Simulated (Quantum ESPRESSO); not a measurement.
**Monolayer CaHI: surface electronic structure**

Wanted: the bands by layer, the work function or ionisation potential, and valence spectra of monolayer CaHI.

Main program and level: Quantum ESPRESSO 7.5; DFT, PBEsol, plane waves, ultrasoft GBRV pseudopotentials, scalar-relativistic, in the first sound run; inputs show where later runs differ.

## 1. The starting structure

The structure is tetragonal, space group P4/nmm (No. 129). Conventional cell: a = 4.071 Å, b = 4.071 Å, c = 8.941 Å, α = 90.00°, β = 90.00°, γ = 90.00°. I has 4 Ca at 3.23 Å nearest. Nearest to Ca lie 4 H at 2.49 Å and 4 I at 3.23 Å. Nearest to H lie 4 Ca at 2.49 Å. Farther neighbours and most contacts between anions are not listed.

As a file:

```cif
data_structure
_symmetry_space_group_name_H-M 'P4/nmm:1'
_symmetry_Int_Tables_number 129
_cell_length_a 4.0710
_cell_length_b 4.0710
_cell_length_c 8.9410
_cell_angle_alpha 90.000
_cell_angle_beta 90.000
_cell_angle_gamma 90.000
_cell_volume 148.18
loop_
_atom_site_label
_atom_site_type_symbol
_atom_site_symmetry_multiplicity
_atom_site_Wyckoff_symbol
_atom_site_fract_x
_atom_site_fract_y
_atom_site_fract_z
_atom_site_occupancy
I1 I 2 c 0.50000 0.00000 0.32500 1
Ca1 Ca 2 c 0.50000 0.00000 0.84000 1
H1 H 2 a 0.50000 0.50000 0.00000 1
```

## 2. The crystal that the slab is cut from

The crystal itself, as given and without relaxation, is the reference for what the surface changes.

scf.in

```
&control
  calculation = 'scf'
  prefix = 'pes'
  outdir = './tmp'
  pseudo_dir = './pp'
  tprnfor = .true.
  tstress = .true.
/
&system
  ibrav = 0
  nat = 6
  ntyp = 3
  ecutwfc = 40.0
  ecutrho = 200.0
  occupations = 'smearing'
  nbnd = 22
  smearing = 'fd'
  degauss = 0.00147
/
&electrons
  conv_thr = 3.6e-08
  mixing_beta = 0.5
  electron_maxstep = 120
/
ATOMIC_SPECIES
I 126.9045 i_pbesol_v1.uspp.F.UPF
Ca 40.0780 ca_pbesol_v1.uspp.F.UPF
H 1.0080 h_pbesol_v1.4.uspp.F.UPF
CELL_PARAMETERS angstrom
 4.071000000 0.000000000 0.000000000
 0.000000000 4.071000000 0.000000000
 0.000000000 0.000000000 8.941000000
ATOMIC_POSITIONS crystal
I 0.500000000 0.000000000 0.325000000
I 0.000000000 0.500000000 0.675000000
Ca 0.500000000 0.000000000 0.840000000
Ca 0.000000000 0.500000000 0.160000000
H 0.500000000 0.500000000 0.000000000
H 0.000000000 0.000000000 0.000000000
K_POINTS automatic
6 6 4 0 0 0
```

Started as:

```sh
$ OMP_NUM_THREADS=1 mpirun -n 4 pw.x -nk 4 -in scf.in > scf.out
```

What it wrote:

```text
Program PWSCF v.7.5 starts

     This program is part of the open-source Quantum ESPRESSO suite
     for quantum simulation of materials; please cite
         "P. Giannozzi et al., J. Phys.:Condens. Matter 21 395502 (2009);
         "P. Giannozzi et al., J. Phys.:Condens. Matter 29 465901 (2017);
         "P. Giannozzi et al., J. Chem. Phys. 152 154105 (2020);
          URL
     in publications or presentations arising from this work. More details at

     Parallel version (MPI & OpenMP), running on       4 processor cores
     Number of MPI processes:                 4
     Threads/MPI process:                     1

     MPI processes distributed on     1 nodes
     2512 MiB available memory on the printing compute node when the environment starts

     Current dimensions of program PWSCF are:
     Max number of different atomic species (ntypx) = 10
     Max number of k-points (npk) =  40000
     Max angular momentum in pseudopotentials (lmaxx) =  4
     Message from routine setup:
     using ibrav=0 with symmetry is DISCOURAGED, use correct ibrav instead

     K-points division:     npool     =       4
     Subspace diagonalization in iterative solution of the eigenvalue problem:
     a serial algorithm will be used

     G-vector sticks info
     --------------------
     sticks:   dense  smooth     PW     G-vecs:    dense   smooth      PW
     Sum         949     749    225                47817    34217    5613

     Using Slab Decomposition

     bravais-lattice index     =            0
     lattice parameter (alat)  =       7.6931  a.u.
     unit-cell volume          =     999.9652 (a.u.)^3
     number of atoms/cell      =            6
     number of atomic types    =            3
     number of electrons       =        36.00
     number of Kohn-Sham states=           22
     kinetic-energy cutoff     =      40.0000  Ry
     charge density cutoff     =     200.0000  Ry
     scf convergence threshold =      3.6E-08
     mixing beta               =       0.5000
     number of iterations used =            8  plain     mixing
     Exchange-correlation= SLA  PW   PSX  PSC
                           (   1   4  10   8   0   0   0)

     celldm(1)=   7.693075  celldm(2)=   0.000000  celldm(3)=   0.000000
     celldm(4)=   0.000000  celldm(5)=   0.000000  celldm(6)=   0.000000

     crystal axes: (cart. coord. in units of alat)
               a(1) = (   1.000000   0.000000   0.000000 )
               a(2) = (   0.000000   1.000000   0.000000 )
               a(3) = (   0.000000   0.000000   2.196266 )

     reciprocal axes: (cart. coord. in units 2 pi/alat)
               b(1) = (  1.000000  0.000000  0.000000 )
               b(2) = (  0.000000  1.000000  0.000000 )
               b(3) = (  0.000000  0.000000  0.455318 )

     PseudoPot. # 1 for I  read from file:
     ./pp/i_pbesol_v1.uspp.F.UPF
     Pseudo is Ultrasoft + core correction, Zval =  7.0
     Generated by new atomic code, or converted to UPF format
     Using radial grid of  893 points,  6 beta functions with:
                l(1) =   0
                l(2) =   0
                l(3) =   1
                l(4) =   1
                l(5) =   2
                l(6) =   2
     Q(r) pseudized with  8 coefficients,  rinner =    1.500   1.500   1.500
                                                       1.500   1.500

     PseudoPot. # 2 for Ca read from file:
     ./pp/ca_pbesol_v1.uspp.F.UPF
     Pseudo is Ultrasoft + core correction, Zval = 10.0
     Generated by new atomic code, or converted to UPF format
     Using radial grid of  845 points,  6 beta functions with:
                l(1) =   0
                l(2) =   0
                l(3) =   1
                l(4) =   1
                l(5) =   2
                l(6) =   2
     Q(r) pseudized with  8 coefficients,  rinner =    1.500   1.500   1.500
                                                       1.500   1.500

     PseudoPot. # 3 for H  read from file:
     ./pp/h_pbesol_v1.4.uspp.F.UPF
     Pseudo is Ultrasoft, Zval =  1.0
     Generated by new atomic code, or converted to UPF format
     Using radial grid of  615 points,  2 beta functions with:
                l(1) =   0
                l(2) =   0
     Q(r) pseudized with  8 coefficients,  rinner =    0.700

     atomic species   valence    mass     pseudopotential
     I                 7.00   126.90450     I ( 1.00)
     Ca               10.00    40.07800     Ca( 1.00)
     H                 1.00     1.00800     H ( 1.00)

     16 Sym. Ops., with inversion, found ( 8 have fractional translation)

   Cartesian axes

     site n.     atom                  positions (alat units)
         1        I      tau(   1) = (   0.5000000   0.0000000   0.7137865  )
         2        I      tau(   2) = (   0.0000000   0.5000000   1.4824797  )
         3        Ca     tau(   3) = (   0.5000000   0.0000000   1.8448637  )
         4        Ca     tau(   4) = (   0.0000000   0.5000000   0.3514026  )
         5        H      tau(   5) = (   0.5000000   0.5000000   0.0000000  )
         6        H      tau(   6) = (   0.0000000   0.0000000   0.0000000  )

     number of k points=    30  Fermi-Dirac smearing, width (Ry)=  0.0015
                       cart. coord. in units 2pi/alat
        k(    1) = (   0.0000000   0.0000000   0.0000000), wk =   0.0138889
        k(    2) = (   0.0000000   0.0000000   0.1138295), wk =   0.0277778
        k(    3) = (   0.0000000   0.0000000  -0.2276591), wk =   0.0138889
        k(    4) = (   0.0000000   0.1666667   0.0000000), wk =   0.0555556
        k(    5) = (   0.0000000   0.1666667   0.1138295), wk =   0.1111111
        k(    6) = (   0.0000000   0.1666667  -0.2276591), wk =   0.0555556
        k(    7) = (   0.0000000   0.3333333   0.0000000), wk =   0.0555556
        k(    8) = (   0.0000000   0.3333333   0.1138295), wk =   0.1111111
        k(    9) = (   0.0000000   0.3333333  -0.2276591), wk =   0.0555556
        k(   10) = (   0.0000000  -0.5000000   0.0000000), wk =   0.0277778
        k(   11) = (   0.0000000  -0.5000000   0.1138295), wk =   0.0555556
        k(   12) = (   0.0000000  -0.5000000  -0.2276591), wk =   0.0277778
        k(   13) = (   0.1666667   0.1666667   0.0000000), wk =   0.0555556
        k(   14) = (   0.1666667   0.1666667   0.1138295), wk =   0.1111111
        k(   15) = (   0.1666667   0.1666667  -0.2276591), wk =   0.0555556
        k(   16) = (   0.1666667   0.3333333   0.0000000), wk =   0.1111111
[...]
k(   23) = (   0.3333333   0.3333333   0.1138295), wk =   0.1111111
[...]
estimated scf accuracy    <       0.00000036 Ry

     iteration #  8     ecut=    40.00 Ry     beta= 0.50
     Davidson diagonalization with overlap
     ethr =  1.01E-09,  avg # of iterations =  2.2

     total cpu time spent up to now is       12.6 secs

     total energy              =    -282.73162689 Ry
     estimated scf accuracy    <       0.00000004 Ry

     iteration #  9     ecut=    40.00 Ry     beta= 0.50
     Davidson diagonalization with overlap
     ethr =  1.18E-10,  avg # of iterations =  4.0

     total cpu time spent up to now is       14.1 secs

     End of self-consistent calculation

          k = 0.0000 0.0000 0.0000 (  4251 PWs)   bands (ev):

   -35.6183 -35.6124 -16.7432 -16.6925 -16.6618 -16.6618 -16.6435 -16.6435
    -7.9776  -7.6766   0.1883   2.5223   2.7053   2.9995   2.9995   3.3552
     3.3552   3.8401   7.1808   7.7707   8.6774   8.6774

          k = 0.0000 0.0000 0.1138 (  4274 PWs)   bands (ev):

   -35.6183 -35.6124 -16.7430 -16.6927 -16.6618 -16.6618 -16.6435 -16.6435
    -7.9690  -7.6864   0.3089   1.7824   2.9949   2.9949   3.3607   3.3607
     3.4669   3.8418   7.1392   7.8771   8.2749   8.6734

          k = 0.0000 0.0000-0.2277 (  4282 PWs)   bands (ev):

   -35.6183 -35.6124 -16.7428 -16.6930 -16.6618 -16.6618 -16.6435 -16.6435
    -7.9598  -7.6969   0.4892   1.3542   2.9905   2.9905   3.3661   3.3661
     3.8434   3.8788   7.1006   7.7985   8.1697   8.6694

          k = 0.0000 0.1667 0.0000 (  4265 PWs)   bands (ev):

   -35.6171 -35.6121 -16.7383 -16.7005 -16.6700 -16.6604 -16.6590 -16.6431
    -7.8886  -7.6213   0.3911   2.0440   2.2216   2.8075   3.0531   3.2619
     3.3591   3.8075   7.5408   7.6343   8.4415   8.4671

          k = 0.0000 0.1667 0.1138 (  4270 PWs)   bands (ev):

   -35.6171 -35.6121 -16.7382 -16.7007 -16.6700 -16.6603 -16.6590 -16.6432
    -7.8816  -7.6291   0.4716   1.7493   2.3149   2.7050   3.0473   3.3659
     3.5122   3.8530   7.4738   7.8275   8.3086   8.4433

          k = 0.0000 0.1667-0.2277 (  4272 PWs)   bands (ev):

   -35.6171 -35.6121 -16.7380 -16.7009 -16.6700 -16.6603 -16.6590 -16.6432
    -7.8741  -7.6373   0.5773   1.5014   2.4497   2.5378   3.0418   3.3724
     3.8045   3.8082   7.4819   8.0101   8.2971   8.4454

          k = 0.0000 0.3333 0.0000 (  4276 PWs)   bands (ev):

   -35.6145 -35.6116 -16.7316 -16.7236 -16.6892 -16.6807 -16.6526 -16.6434
    -7.6841  -7.5211   0.8692   1.0893   1.3572   2.5881   3.1755   3.3490
     3.4061   3.6339   7.4894   7.8107   8.3247   8.5128

          k = 0.0000 0.3333 0.1138 (  4270 PWs)   bands (ev):

   -35.6145 -35.6116 -16.7316 -16.7237 -16.6891 -16.6807 -16.6526 -16.6434
    -7.6806  -7.5246   0.6827   1.2171   1.5354   2.5491   3.1695   3.2209
     3.3550   3.6751   7.6335   7.8981   8.3552   8.6400

          k = 0.0000 0.3333-0.2277 (  4272 PWs)   bands (ev):

[...]
3.3607   3.5104   7.9053   7.9147   8.3907   8.8295

          k = 0.0000-0.5000 0.0000 (  4276 PWs)   bands (ev):

[...]
3.5682   3.5682   7.5874   7.5874   8.6361   8.6361

          k = 0.0000-0.5000 0.1138 (  4266 PWs)   bands (ev):

[...]
3.3510   3.3510   7.7679   7.7679   8.6886   8.6886

          k = 0.0000-0.5000-0.2277 (  4280 PWs)   bands (ev):

[...]
3.2885   3.2885   7.9447   7.9447   8.7517   8.7517

          k = 0.1667 0.1667 0.0000 (  4267 PWs)   bands (ev):

[...]
3.4085   3.6859   7.8302   8.0042   8.2273   8.5630

          k = 0.1667 0.1667 0.1138 (  4268 PWs)   bands (ev):

[...]
3.5914   3.7237   7.8798   7.9658   8.2896   8.6934

          k = 0.1667 0.1667-0.2277 (  4270 PWs)   bands (ev):

[...]
3.7286   3.7594   7.9294   7.9747   8.4369   8.6751

          k = 0.1667 0.3333 0.0000 (  4269 PWs)   bands (ev):

[...]
3.4107   3.4737   7.7375   7.9670   8.3231   8.9098

          k = 0.1667 0.3333 0.1138 (  4281 PWs)   bands (ev):

[...]
k = 0.1667 0.3333-0.2277 (  4272 PWs)   bands (ev):

[...]
k = 0.1667-0.5000 0.0000 (  4260 PWs)   bands (ev):

[...]
k = 0.1667-0.5000 0.1138 (  4280 PWs)   bands (ev):

[...]
k = 0.1667-0.5000-0.2277 (  4280 PWs)   bands (ev):

[...]
k = 0.3333 0.3333 0.0000 (  4259 PWs)   bands (ev):

[...]
k = 0.3333 0.3333 0.1138 (  4273 PWs)   bands (ev):

[...]
k = 0.3333 0.3333-0.2277 (  4270 PWs)   bands (ev):

[...]
k = 0.3333-0.5000 0.0000 (  4264 PWs)   bands (ev):

[...]
k = 0.3333-0.5000 0.1138 (  4264 PWs)   bands (ev):

[...]
3.0779   3.0779   7.7098   7.7098   8.8127   8.8128

          k = 0.3333-0.5000-0.2277 (  4268 PWs)   bands (ev):

   -35.6101 -35.6101 -16.7214 -16.7214 -16.6986 -16.6986 -16.6804 -16.6804
    -7.3658  -7.3658   1.0815   1.0815   1.7680   1.7680   2.4580   2.4580
     3.0327   3.0327   8.1376   8.1376   8.3257   8.3257

          k =-0.5000-0.5000 0.0000 (  4276 PWs)   bands (ev):

   -35.6093 -35.6093 -16.7219 -16.7219 -16.6996 -16.6996 -16.6878 -16.6878
    -7.3105  -7.3105   1.0955   1.0955   1.6425   1.6425   2.5502   2.5502
     2.8652   2.8652   7.1055   7.1055   9.4771   9.4771

          k =-0.5000-0.5000 0.1138 (  4256 PWs)   bands (ev):

   -35.6093 -35.6093 -16.7219 -16.7219 -16.6996 -16.6996 -16.6879 -16.6879
    -7.3103  -7.3103   1.1087   1.1087   1.6127   1.6127   2.5340   2.5340
     2.8905   2.8905   7.3599   7.3599   9.0219   9.0219

          k =-0.5000-0.5000-0.2277 (  4296 PWs)   bands (ev):

   -35.6093 -35.6093 -16.7219 -16.7219 -16.6996 -16.6996 -16.6879 -16.6879
    -7.3102  -7.3102   1.1233   1.1233   1.5822   1.5822   2.5181   2.5181
     2.9151   2.9151   7.8478   7.8478   8.3678   8.3678

     the Fermi energy is     5.4119 ev

!    total energy              =    -282.73162691 Ry
     estimated scf accuracy    <       0.00000001 Ry
     smearing contrib. (-TS)   =       0.00000000 Ry
     internal energy E=F+TS    =    -282.73162691 Ry

     The total energy is F=E-TS. E is the sum of the following terms:
     one-electron contribution =     -78.55315569 Ry
     hartree contribution      =      48.60928189 Ry
     xc contribution           =    -120.66251607 Ry
     ewald contribution        =    -132.12523703 Ry

     convergence has been achieved in   9 iterations

     Forces acting on atoms (cartesian axes, Ry/au):

     atom    1 type  1   force =     0.00000000    0.00000000   -0.00177833
     atom    2 type  1   force =     0.00000000    0.00000000    0.00177833
     atom    3 type  2   force =     0.00000000    0.00000000    0.03319168
     atom    4 type  2   force =     0.00000000    0.00000000   -0.03319168
     atom    5 type  3   force =     0.00000000    0.00000000    0.00000000
     atom    6 type  3   force =     0.00000000    0.00000000    0.00000000

     Total force =     0.047007     Total SCF correction =     0.000416

     Computing stress (Cartesian axis) and pressure

          total   stress  (Ry/bohr**3)                   (kbar)     P=      -27.83
  -0.00018324   0.00000000   0.00000000          -26.96        0.00        0.00
   0.00000000  -0.00018324   0.00000000            0.00      -26.96        0.00
   0.00000000   0.00000000  -0.00020099            0.00        0.00      -29.57

     XML data file, charge density, pseudopotentials, collected wavefunctions

     Called by init_run:

     Called by electrons:

     Called by c_bands:

     Called by *egterg:

     Called by h_psi:
                                        0.00s GPU  (     379 calls)

     General routines

     Parallel routines

=------------------------------------------------------------------------------=
   JOB DONE.
=------------------------------------------------------------------------------=
```

The job ended after 16 s (4 MPI ranks of Arm Neoverse V1, shared host; 63 s of CPU time).

Numbers from this step:

| Property | Result |
| --- | --- |
| free energy | -3846.7598 eV |
| Fermi energy | 5.412 eV |
| pressure | -2.783 GPa |
| gap on the k-mesh | 3.222 eV |

At this level the gap is 3.22 eV on the k-mesh of the self-consistent run, which can miss the band edges.

[end of part 1 of 10]

[Logs are printed without paths, hosts, clocks, repeated set-up lines and the standing remarks that a program may print on its own settings, such as how far it seeks lower states.]

[Hosts, paths, dates, database ids (printed as entryN), source tags and the programs' standing remarks are cut or masked in the printed files.]

[Maps of the electrostatic potential energy from the unnamed code leave out the sawtooth potential of an applied field or a dipole correction, so their vacuum need not be flat; work functions include it.]
